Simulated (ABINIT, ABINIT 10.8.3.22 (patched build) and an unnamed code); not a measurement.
**Excitons of KZnF3 (Pm-3m): kernels and approximations**

Wanted: excitons and ε₂ of KZnF3 (Pm-3m), with cost.

Main program and level: ABINIT 10.8.3.22 (patched build) and the unnamed code; LDA and many-body steps on it, plane waves.

**1. The structure**

Symmetry: Pm-3m, No. 221, cubic system. The conventional cell has a = 4.050 Å, b = 4.050 Å, c = 4.050 Å, α = 90.00°, β = 90.00°, γ = 90.00°. Nearest to K lie 12 F at 2.86 Å. Zn has 6 F at 2.03 Å nearest. Nearest to F lie 2 Zn at 2.03 Å and 4 K at 2.86 Å. Farther neighbours and most contacts between anions are not listed.

The cell and positions come from the Crystallography Open Database and are kept as given unless a step says otherwise.

**2. Empty states on the mesh, 2×2×2 mesh, 61 bands**

This step: ABINIT 10.8.3.22 (patched build); DFT, LDA, plane waves, norm-conserving pseudopotentials.

The sums over transitions need many empty states on a uniform mesh; this step solves for them.

run.abi

```
acell 3*1.0 Angstrom
rprim 
  4.050000000000 0.000000000000 0.000000000000
  0.000000000000 4.050000000000 0.000000000000
  0.000000000000 0.000000000000 4.050000000000
ntypat 3
znucl 19 30 9
natom 5
typat 1 2 3 3 3
xred 
  0.000000000000 0.000000000000 0.000000000000
  0.500000000000 0.500000000000 0.500000000000
  0.500000000000 0.500000000000 0.000000000000
  0.000000000000 0.500000000000 0.500000000000
  0.500000000000 0.000000000000 0.500000000000
pp_dirpath "pseudos"
pseudos "K.upf, Zn.upf, F.upf"
ecut 36
ngkpt 2 2 2
nshiftk 1
shiftk 0 0 0
kptopt 1
chksymbreak 0
iscf -2
irdden 1
istwfk *1
nband 61
nbdbuf 4
tolwfr 1e-09
nstep 60
prtvol 0
indata_prefix "in"
outdata_prefix "out"
tmpdata_prefix "tmp"
```

On the command line:

```bash
> abinit run.abi > log
```

Numbers of over 12 decimals in the logs are rounded to 6 here.

Log:

```text
.Version 10.8.3.22 of ABINIT. v10.8.2 released Aug 2026.

 Symmetries : space group Pm -3 m (#221); Bravais cP (primitive cubic)
[... echo of the input left out ...]
== DATASET  1 ==================================================================
-   mpi_nproc: 1, omp_nthreads: -1 (-1 if OMP is not activated)

--- !DatasetInfo
iteration_state: {dtset: 1, }
dimensions: {natom: 5, nkpt: 4, mband: 61, nsppol: 1, nspinor: 1, nspden: 1, mpw: 4680, }
cutoff_energies: {ecut:  36.0, pawecutdg:  -1.0, }
[...]
0.85031    0.85031    0.85031    0.88546    0.88546    0.88546    0.94014    1.11554
   1.11554    1.11554    1.11770    1.11770    1.11770    1.17929    1.17929    1.26703
   1.26703    1.28290    1.31699    1.50370    1.50691
 prteigrs : prtvol=0 or 1, do not print more k-points.

== END DATASET(S) ==============================================================
================================================================================

 -outvars: echo values of variables after computation  --------
            nband          61
             nkpt           4
          spgroup         221
 [... the other variables as echoed above ...]

 Calculation completed.
```

Run time: 22 s. Hardware: 1 MPI rank of Arm Neoverse V2, shared host; peak memory 0.08 GiB.

Numbers from this step:

```yaml
gap: 3.736 eV
k_of_the_valence_top: 0.5, 0.5, 0.5
k_of_the_conduction_bottom: 0, 0, 0
least_direct_gap: 5.433 eV
k_points_computed: 4
lowest_point_of_the_top_converged_band_above_the_valence_top: 30.83 eV
```

On this mesh the gap is 3.736 eV.

The density comes from a self-consistent run that is not shown.

**3. Screening, 2×2×2 mesh, 57 bands, screening to 98 eV**

The RPA dielectric matrix is built and inverted for each q.

This step: RPA screening on LDA, plane waves, norm-conserving pseudopotentials.

Edit run.abi of step 2 so:

```diff
@@ -23,10 +23,11 @@
 chksymbreak 0
-iscf -2
-irdden 1
 istwfk *1
-nband 61
-nbdbuf 4
-tolwfr 1e-09
-nstep 60
-prtvol 0
+occopt 1
+irdwfk 1
+optdriver 3
+nband 57
+ecuteps 3.6
+inclvkb 2
+awtr 1
+symchi 1
 indata_prefix "in"
```

On the command line:

```bash
> abinit run.abi > log
```

Log:

```text
.Version 10.8.3.22 of ABINIT. v10.8.2 released Aug 2026.

 Symmetries : space group Pm -3 m (#221); Bravais cP (primitive cubic)
[... echo of the input left out ...]
== DATASET  1 ==================================================================
-   mpi_nproc: 1, omp_nthreads: -1 (-1 if OMP is not activated)

--- !DatasetInfo
iteration_state: {dtset: 1, }
dimensions: {natom: 5, nkpt: 4, mband: 57, nsppol: 1, nspinor: 1, nspden: 1, mpw: 4680, }
cutoff_energies: {ecut:  36.0, pawecutdg:  -1.0, }
[...]
--------------------------------------------------------------------------------
[... chi0 elements left out ...]
 For q-point:  0.000010 0.000020 0.000030
  dielectric constant =   2.3740
  dielectric constant without local fields =   2.4898

  Average fulfillment of the sum rule on Im[epsilon] for q-point    1 :     20.92  [%]
[... wings left out ...]
  q-point number  2        q = ( 0.500000, 0.000000, 0.000000) [r.l.u.]
--------------------------------------------------------------------------------
[... chi0 elements left out ...]
  Average fulfillment of the sum rule on Im[epsilon] for q-point    2 :     27.16  [%]

 [... 2 further q-points ...]
```

The job ended after 14 s (1 MPI rank; peak memory 0.23 GiB).

This step gave:

```yaml
eps_infinity_with_local_fields_on_this_mesh_along_the_program_s_q_direction: 2.374
the_same_without_local_fields: 2.490
plasma_frequency: 32.22 eV
plane_waves_in_the_screening_matrix: 147
```

Local fields lower ε∞ by 5 %. On a Γ-centred mesh this coarse the value itself is usually too large, while a short band sum pulls it down.

**4. Self-energy, 2×2×2 mesh, 57 bands, screening to 98 eV**

The self-energy is evaluated for the states that the input lists, and the levels follow from it, in one-shot runs by the linearised quasiparticle equation.

This step: G0W0 on LDA, plane waves, norm-conserving pseudopotentials.

Edit run.abi of step 3 so:

```diff
@@ -26,8 +26,17 @@
 irdwfk 1
-optdriver 3
+optdriver 4
 nband 57
+gwcalctyp 0
+ecutsigx 36
+symsigma 1
+nkptgw 2
+kptgw 
+  0.5000000000 0.5000000000 0.5000000000
+  0.0000000000 0.0000000000 0.0000000000
+bdgw 
+  24 28
+  23 28
 ecuteps 3.6
-inclvkb 2
-awtr 1
-symchi 1
+irdscr 1
+ppmodel 1
 indata_prefix "in"
```

On the command line:

```bash
> abinit run.abi > log
```

Log:

```text
.Version 10.8.3.22 of ABINIT. v10.8.2 released Aug 2026.

 Symmetries : space group Pm -3 m (#221); Bravais cP (primitive cubic)
[... echo of the input left out ...]
== DATASET  1 ==================================================================
-   mpi_nproc: 1, omp_nthreads: -1 (-1 if OMP is not activated)

--- !DatasetInfo
iteration_state: {dtset: 1, }
dimensions: {natom: 5, nkpt: 4, mband: 57, nsppol: 1, nspinor: 1, nspden: 1, mpw: 4680, }
cutoff_energies: {ecut:  36.0, pawecutdg:  -1.0, }
[...]
Band     E0 <VxcDFT>   SigX SigC(E0)      Z dSigC/dE  Sig(E)    E-E0       E
[...]
27  10.205 -10.303  -4.442  -2.654   0.891  -0.122  -7.445   2.858  13.063
       28  10.205 -10.303  -4.442  -2.654   0.891  -0.122  -7.445   2.858  13.063

== END DATASET(S) ==============================================================
================================================================================

 -outvars: echo values of variables after computation  --------
           etotal      0.0000000000E+00
            nband          57
             nkpt           4
          spgroup         221
 [... the other variables as echoed above ...]

 Calculation completed.
```

It took 5.9 s on 1 MPI rank; peak memory 0.27 GiB.

Numbers from this step:

```yaml
g0w0_gap_on_the_points_computed: 8.114 eV
starting_gap_on_the_mesh: 3.736 eV
k_of_the_valence_top: 0.5, 0.5, 0.5
k_of_the_conduction_bottom: 0, 0, 0
least_direct_g0w0_gap_on_the_computed_points: 9.583 eV
```

The gap on the mesh goes from 3.74 eV to 8.11 eV, a correction of +4.38 eV.

The gap opens by 4.378 eV; the next steps shift the empty bands rigidly by 4.378 eV. The least direct G0W0 gap is 9.583 eV, so this shift leaves the direct transitions +0.23 eV off.

**5. Excitons**

Light makes an electron and a hole together. The Bethe-Salpeter equation adds their screened attraction and their exchange, in a window of bands around the gap.

This step: Bethe-Salpeter equation on LDA with a scissors shift, plane waves, norm-conserving pseudopotentials.

Edit run.abi of step 4 so:

```diff
@@ -26,17 +26,17 @@
 irdwfk 1
-optdriver 4
-nband 57
-gwcalctyp 0
-ecutsigx 36
-symsigma 1
-nkptgw 2
-kptgw 
-  0.5000000000 0.5000000000 0.5000000000
-  0.0000000000 0.0000000000 0.0000000000
-bdgw 
-  24 28
-  23 28
+optdriver 99
+bs_calctype 1
+mbpt_sciss 4.378 eV
+bs_loband 12
+nband 28
+bs_exchange_term 1
+bs_coulomb_term 11
+bs_coupling 0
+bs_algorithm 1
+bs_freq_mesh 0 16 0.1 eV
+zcut 0.15 eV
 ecuteps 3.6
+ecutwfn 18
+inclvkb 2
 irdscr 1
-ppmodel 1
 indata_prefix "in"
```

On the command line:

```bash
> abinit run.abi > log
```

Log:

```text
.Version 10.8.3.22 of ABINIT. v10.8.2 released Aug 2026.

 Symmetries : space group Pm -3 m (#221); Bravais cP (primitive cubic)
[... echo of the input left out ...]
== DATASET  1 ==================================================================
-   mpi_nproc: 1, omp_nthreads: -1 (-1 if OMP is not activated)

--- !DatasetInfo
iteration_state: {dtset: 1, }
dimensions: {natom: 5, nkpt: 4, mband: 28, nsppol: 1, nspinor: 1, nspden: 1, mpw: 1654, }
cutoff_energies: {ecut:  18.0, pawecutdg:  -1.0, }
electrons: {nelect:   5.00000000E+01, charge:   0.00000000E+00, occopt:   1.00000000E+00, tsmear:   1.00000000E-02, }

 Exciton: Calculation of dielectric properties by solving the Bethe-Salpeter equation
 in frequency domain and reciprocal space on a transitions basis set.
 Based on a program developed by L. Reining, V. Olevano, F. Sottile,
 S. Albrecht, and G. Onida. Incorporated in ABINIT by M. Giantomassi.

.Using double precision arithmetic ; gwpc =  8

[... cell and pseudopotentials left out ...]
--------------------------------------------------------------------------------

 ==== K-mesh for the wavefunctions ====
 Number of points in the irreducible wedge :     4
[... list of points left out ...]
 Together with 48 symmetry operations and time-reversal symmetry
 yields     8 points in the full Brillouin Zone.

 ==== Q-mesh for the screening function ====
 Number of points in the irreducible wedge :     4
[... list of points left out ...]
 Together with 48 symmetry operations and time-reversal symmetry
 yields     8 points in the full Brillouin Zone.

 vcoul_init : cutoff-mode = AUXILIARY_FUNCTION
 q-points for optical limit:   1
     1)      0.000010    0.000020    0.000030
 setmesh: FFT mesh size selected  =    24x   24x   24
          total number of points  =        13824

 ==== Fundamental parameters for the solution of the Bethe-Salpeter equation: ====
 Algorithm: Direct diagonalization.
 Dimension of the v, W matrices,  npweps  = 147
 Cutoff for the wavefunctions,    npwwfn  = 1647
 Number of k-points in the IBZ,   nkibz   = 4
 Highest empty band included,     nband   = 28
 === Spin UP ===
 Number of resonant transitions          336
 Lowest occupied state                   12
 Highest occupied state                  25
 Lowest unoccupied state                 26
 Highest unoccupied state                28
 Minimum frequency [eV]           Emin    =   0.00
 Maximum frequency [eV]           Emax    =  16.00
 Frequency step [eV]              dE      =   0.10
 Lorentzian broadening [eV]       eta     =   0.15
 RPA L0 with KS energies and KS wavefunctions
 Scissors operator energy [eV] =          4.38
 Local fields effects (v term) included
 Excitonic effects (W term) included
 Full W_GG' included
 W is read from an external SCR file
 Resonant-only calculation (Hermitian case)

 Calculating epsilon_Macro(q-->0,w), along the following directions:
 q = (  1.218075  0.000000  0.000000) [r.l.u.]
 q = (  0.000000  1.218075  0.000000) [r.l.u.]
 q = (  0.000000  0.000000  1.218075) [r.l.u.]
 q = (  1.218075  0.000000  0.000000) [r.l.u.]
 q = (  0.000000  1.218075  0.000000) [r.l.u.]
 q = (  0.000000  0.000000  1.218075) [r.l.u.]
 Number of electrons calculated from density =   49.7645; Expected =   50.0000
 average of density, n =  0.111009
 r_s =    1.2908
 omega_plasma =   32.1392 [eV]

. Writing resonant excitonic Hamiltonian on file out_BSR; file size=   0.00 [Gb].
 Direct diagonalization of the resonant excitonic Hamiltonian, Matrix size= 336
. Using LAPACK sequential version.
 Excitonic eigenvalues in eV up to n=   32
   7.75654   7.75657   7.75672   7.98209   7.98214   7.98216   8.81263   8.81265
   9.14971   9.14973   9.14979  10.09441  10.09456  10.09462  10.31960  10.31962
  10.31974  10.32677  10.32687  10.32691  10.39598  10.39599  10.57912  10.58870
  10.58873  10.58930  10.60916  10.68744  10.68778  10.68781  10.79734  10.79737

 First excitonic eigenvalue=    7.76 [eV]
 Last  excitonic eigenvalue=   18.46 [eV]

 GW  direct gap       9.81  0.00 [eV]
 EXC direct gap       7.76  0.00 [eV]
 EXC binding energy   2.05  0.00 [eV]

 Excitonic eigenvalues up to the GW energy gap [eV]
  1 (  7.76  0.00)
  2 (  7.76  0.00)
  3 (  7.76  0.00)
  4 (  7.98  0.00)
  5 (  7.98  0.00)
  6 (  7.98  0.00)
  7 (  8.81  0.00)
  8 (  8.81  0.00)
  9 (  9.15  0.00)
 10 (  9.15  0.00)
 11 (  9.15  0.00)

 Macroscopic dielectric function:
 omega [eV] <KS_RPA_nlf>  <GW_RPA_nlf>  <BSE>
   0.0000   1.7150   0.0000   1.4631   0.0000   1.6054   0.0000
   0.1000   1.7151   0.0004   1.4631   0.0001   1.6055   0.0002
   0.2000   1.7155   0.0008   1.4632   0.0002   1.6057   0.0004
   0.3000   1.7161   0.0012   1.4634   0.0003   1.6060   0.0006
   0.4000   1.7170   0.0016   1.4636   0.0004   1.6065   0.0008
   0.5000   1.7182   0.0020   1.4638   0.0004   1.6071   0.0010
   0.6000   1.7197   0.0024   1.4642   0.0005   1.6079   0.0013
   0.7000   1.7214   0.0028   1.4646   0.0006   1.6088   0.0015
   0.8000   1.7234   0.0032   1.4650   0.0007   1.6098   0.0017
   0.9000   1.7256   0.0036   1.4655   0.0008   1.6110   0.0019

 Writing KS-RPA macroscopic dielectric function without local fields to file: out_RPA_NLF_MDF
 Writing GW-RPA macroscopic dielectric function without local fields to file: out_GW_NLF_MDF
 Writing EXC Macroscopic dielectric function to file: out_EXC_MDF

== END DATASET(S) ==============================================================
================================================================================

 -outvars: echo values of variables after computation  --------
           etotal      0.0000000000E+00
            nband          28
             nkpt           4
          spgroup         221
 [... the other variables as echoed above ...]

 Calculation completed.
```

Run time: 14 s. Hardware: 1 MPI rank; peak memory 0.1 GiB.

This step gave:

```
direct gap of the transition levels                            : 9.811 eV
transitions in the window                                      : 336
first strong exciton (over a fiftieth of the strongest listed) : 7.757 eV
lowest state                                                   : 7.757 eV
binding of the lowest state below the direct gap               : 2.055 eV
Coulomb term of one mesh cell                                  : 2.127 eV
```

The binding is 0.97 times the screened Coulomb term of one mesh cell (2.13 eV), so it is not shown settled.

The lowest state lies at 7.757 eV, 2.055 eV under the direct gap.

Lines within 3 meV are set at the lowest of them, and the highest group, which the list may cut short, is left out. Exciton lines, with heights relative to the strongest:

```tsv
position (eV)	lines merged	oscillator strength, relative
7.756	3	100
7.982	3	0.0
8.813	2	0.0
9.150	3	0.0
10.094	3	35
```

The ε₂ has structure finer than the step of the table below, so its rows give means over 0.5 eV, whole bins alone (the curve runs from 0 to 15.9 eV). Peaks (eV: height): BSE 7.80: 6.00, 10.10: 2.63, 10.60: 4.24, 12.00: 2.47, 12.60: 1.86; no electron-hole interaction 9.80: 4.12, 12.80: 3.45, 14.40: 3.24, 15.70: 1.43; Kohn-Sham, no shift 5.40: 3.95, 8.40: 3.63, 10.00: 3.19, 10.50: 2.54, 11.40: 1.43.

Mean over the three Cartesian directions of q; broadening 0.15 eV; transition window only. Limits: finite bands, cutoff and mesh; d shell near the gap, gap tends to lie low; coarse k mesh; exciton not shown settled in the k mesh. Table of ε₂ by photon energy; means over each step:

```tsv
photon energy (eV)	BSE	no electron-hole interaction	Kohn-Sham, no shift
0.5	0.00104	4.4e-4	0.00200
1.0	0.00212	9.0e-4	0.00409
1.5	0.00328	0.00140	0.00657
2.0	0.00462	0.00190	0.00967
2.5	0.00618	0.00246	0.0140
3.0	0.00805	0.00310	0.0204
3.5	0.0105	0.00382	0.0316
4.0	0.0137	0.00466	0.0549
4.5	0.0181	0.00566	0.125
5.0	0.0249	0.00692	0.640
5.5	0.0361	0.00852	2.45
6.0	0.0572	0.0106	0.368
6.5	0.107	0.0136	0.133
7.0	0.295	0.0179	0.130
7.5	2.43	0.0249	0.382
8.0	2.57	0.0377	1.09
8.5	0.339	0.0667	2.11
9.0	0.189	0.167	0.488
9.5	0.309	1.21	1.60
10.0	1.64	1.98	2.79
10.5	2.77	0.253	1.94
11.0	0.860	0.124	0.774
11.5	0.567	0.148	1.20
12.0	1.73	0.551	0.797
12.5	1.45	1.56	0.399
13.0	1.02	1.56	0.210
13.5	0.360	0.503	0.237
14.0	0.560	2.16	0.341
14.5	0.512	2.59	0.159
15.0	0.212	1.61	0.116
15.5	0.129	0.908	0.156
```

**6. Triplet (no exchange term)**

Edit run.abi of step 5 so:

```diff
@@ -29,5 +29,5 @@
 mbpt_sciss 4.378 eV
-bs_loband 12
-nband 28
-bs_exchange_term 1
+bs_loband 18
+nband 27
+bs_exchange_term 0
 bs_coulomb_term 11
@@ -35,3 +35,3 @@
 bs_algorithm 1
-bs_freq_mesh 0 16 0.1 eV
+bs_freq_mesh 0 14 0.1 eV
 zcut 0.15 eV
```

On the command line:

```bash
> abinit run.abi > log
```

Log:

```text
.Version 10.8.3.22 of ABINIT. v10.8.2 released Aug 2026.

 Symmetries : space group Pm -3 m (#221); Bravais cP (primitive cubic)
[... echo of the input left out ...]
== DATASET  1 ==================================================================
-   mpi_nproc: 1, omp_nthreads: -1 (-1 if OMP is not activated)

--- !DatasetInfo
iteration_state: {dtset: 1, }
dimensions: {natom: 5, nkpt: 4, mband: 27, nsppol: 1, nspinor: 1, nspden: 1, mpw: 1654, }
cutoff_energies: {ecut:  18.0, pawecutdg:  -1.0, }
electrons: {nelect:   5.00000000E+01, charge:   0.00000000E+00, occopt:   1.00000000E+00, tsmear:   1.00000000E-02, }

 Exciton: Calculation of dielectric properties by solving the Bethe-Salpeter equation
 in frequency domain and reciprocal space on a transitions basis set.
 Based on a program developed by L. Reining, V. Olevano, F. Sottile,
 S. Albrecht, and G. Onida. Incorporated in ABINIT by M. Giantomassi.

.Using double precision arithmetic ; gwpc =  8

[... cell and pseudopotentials left out ...]
--------------------------------------------------------------------------------

 ==== K-mesh for the wavefunctions ====
 Number of points in the irreducible wedge :     4
[... list of points left out ...]
 Together with 48 symmetry operations and time-reversal symmetry
 yields     8 points in the full Brillouin Zone.

 ==== Q-mesh for the screening function ====
 Number of points in the irreducible wedge :     4
[... list of points left out ...]
 Together with 48 symmetry operations and time-reversal symmetry
 yields     8 points in the full Brillouin Zone.

 vcoul_init : cutoff-mode = AUXILIARY_FUNCTION
 q-points for optical limit:   1
     1)      0.000010    0.000020    0.000030
 setmesh: FFT mesh size selected  =    24x   24x   24
[...]
average of density, n =  0.111009
 r_s =    1.2908
 omega_plasma =   32.1392 [eV]

. Writing resonant excitonic Hamiltonian on file out_BSR; file size=   0.00 [Gb].
 Direct diagonalization of the resonant excitonic Hamiltonian, Matrix size= 128
. Using LAPACK sequential version.
 Excitonic eigenvalues in eV up to n=   32
   7.75044   7.75145   7.75220   7.94811   7.95126   7.95253   8.59812   8.59813
   9.92859   9.92865  10.13989  10.13992  10.14008  10.31494  10.31505  10.31509
  10.43105  10.57958  10.64129  10.65047  10.67767  10.68353  10.69166  10.69825
  10.79437  10.79849  10.82945  10.84377  10.84384  10.84853  11.15711  11.15976

 First excitonic eigenvalue=    7.75 [eV]
 Last  excitonic eigenvalue=   15.08 [eV]

 GW  direct gap       9.81  0.00 [eV]
 EXC direct gap       7.75  0.00 [eV]
 EXC binding energy   2.06  0.00 [eV]

 Excitonic eigenvalues up to the GW energy gap [eV]
  1 (  7.75  0.00)
  2 (  7.75  0.00)
  3 (  7.75  0.00)
[...]
7 (  8.60  0.00)
  8 (  8.60  0.00)

 Macroscopic dielectric function:
 omega [eV] <KS_RPA_nlf>  <GW_RPA_nlf>  <BSE>
   0.0000   1.4825   0.0000   1.2997   0.0000   1.3867   0.0000
   0.1000   1.4826   0.0003   1.2997   0.0001   1.3867   0.0001
   0.2000   1.4830   0.0006   1.2998   0.0001   1.3868   0.0003
[...]
0.8000   1.4895   0.0027   1.3011   0.0005   1.3898   0.0012
   0.9000   1.4913   0.0030   1.3015   0.0006   1.3907   0.0014

 Writing KS-RPA macroscopic dielectric function without local fields to file: out_RPA_NLF_MDF
 Writing GW-RPA macroscopic dielectric function without local fields to file: out_GW_NLF_MDF
 Writing EXC Macroscopic dielectric function to file: out_EXC_MDF

== END DATASET(S) ==============================================================
================================================================================

 -outvars: echo values of variables after computation  --------
           etotal      0.0000000000E+00
            nband          27
             nkpt           4
          spgroup         221
 [... the other variables as echoed above ...]

 Calculation completed.
```

Elapsed: 5.2 s, on 1 MPI rank; peak memory 0.1 GiB.

The lowest triplet lies at 7.750 eV; without spin-orbit coupling triplets are dark, so no spectrum is read.

(Continued in part 2 of 3.)

[Paths, hosts, dates, memory and timing lines, banners, echoed tables and standing remarks are left out of the program output.]

[Logs are printed without paths, hosts, clocks, repeated set-up lines and the standing remarks that a program may print on its own settings, such as how far it seeks lower states.]

[Runs of the session that timed out or met a known fault of the program may be left out.]

[Hosts, paths, dates, database ids (printed as entryN), source tags and the programs' standing remarks are cut or masked in the printed files.]

[G0W0 gaps are taken among the corrected bands and points alone; a level outside them can change the order at an edge.]

[Where the unnamed code stands beside ABINIT at settings called matched, ABINIT's density can come from a denser mesh and the files from another edition; pairs whose starting gaps differed by over 0.03 eV were left out, so agreement reads better than it is.]
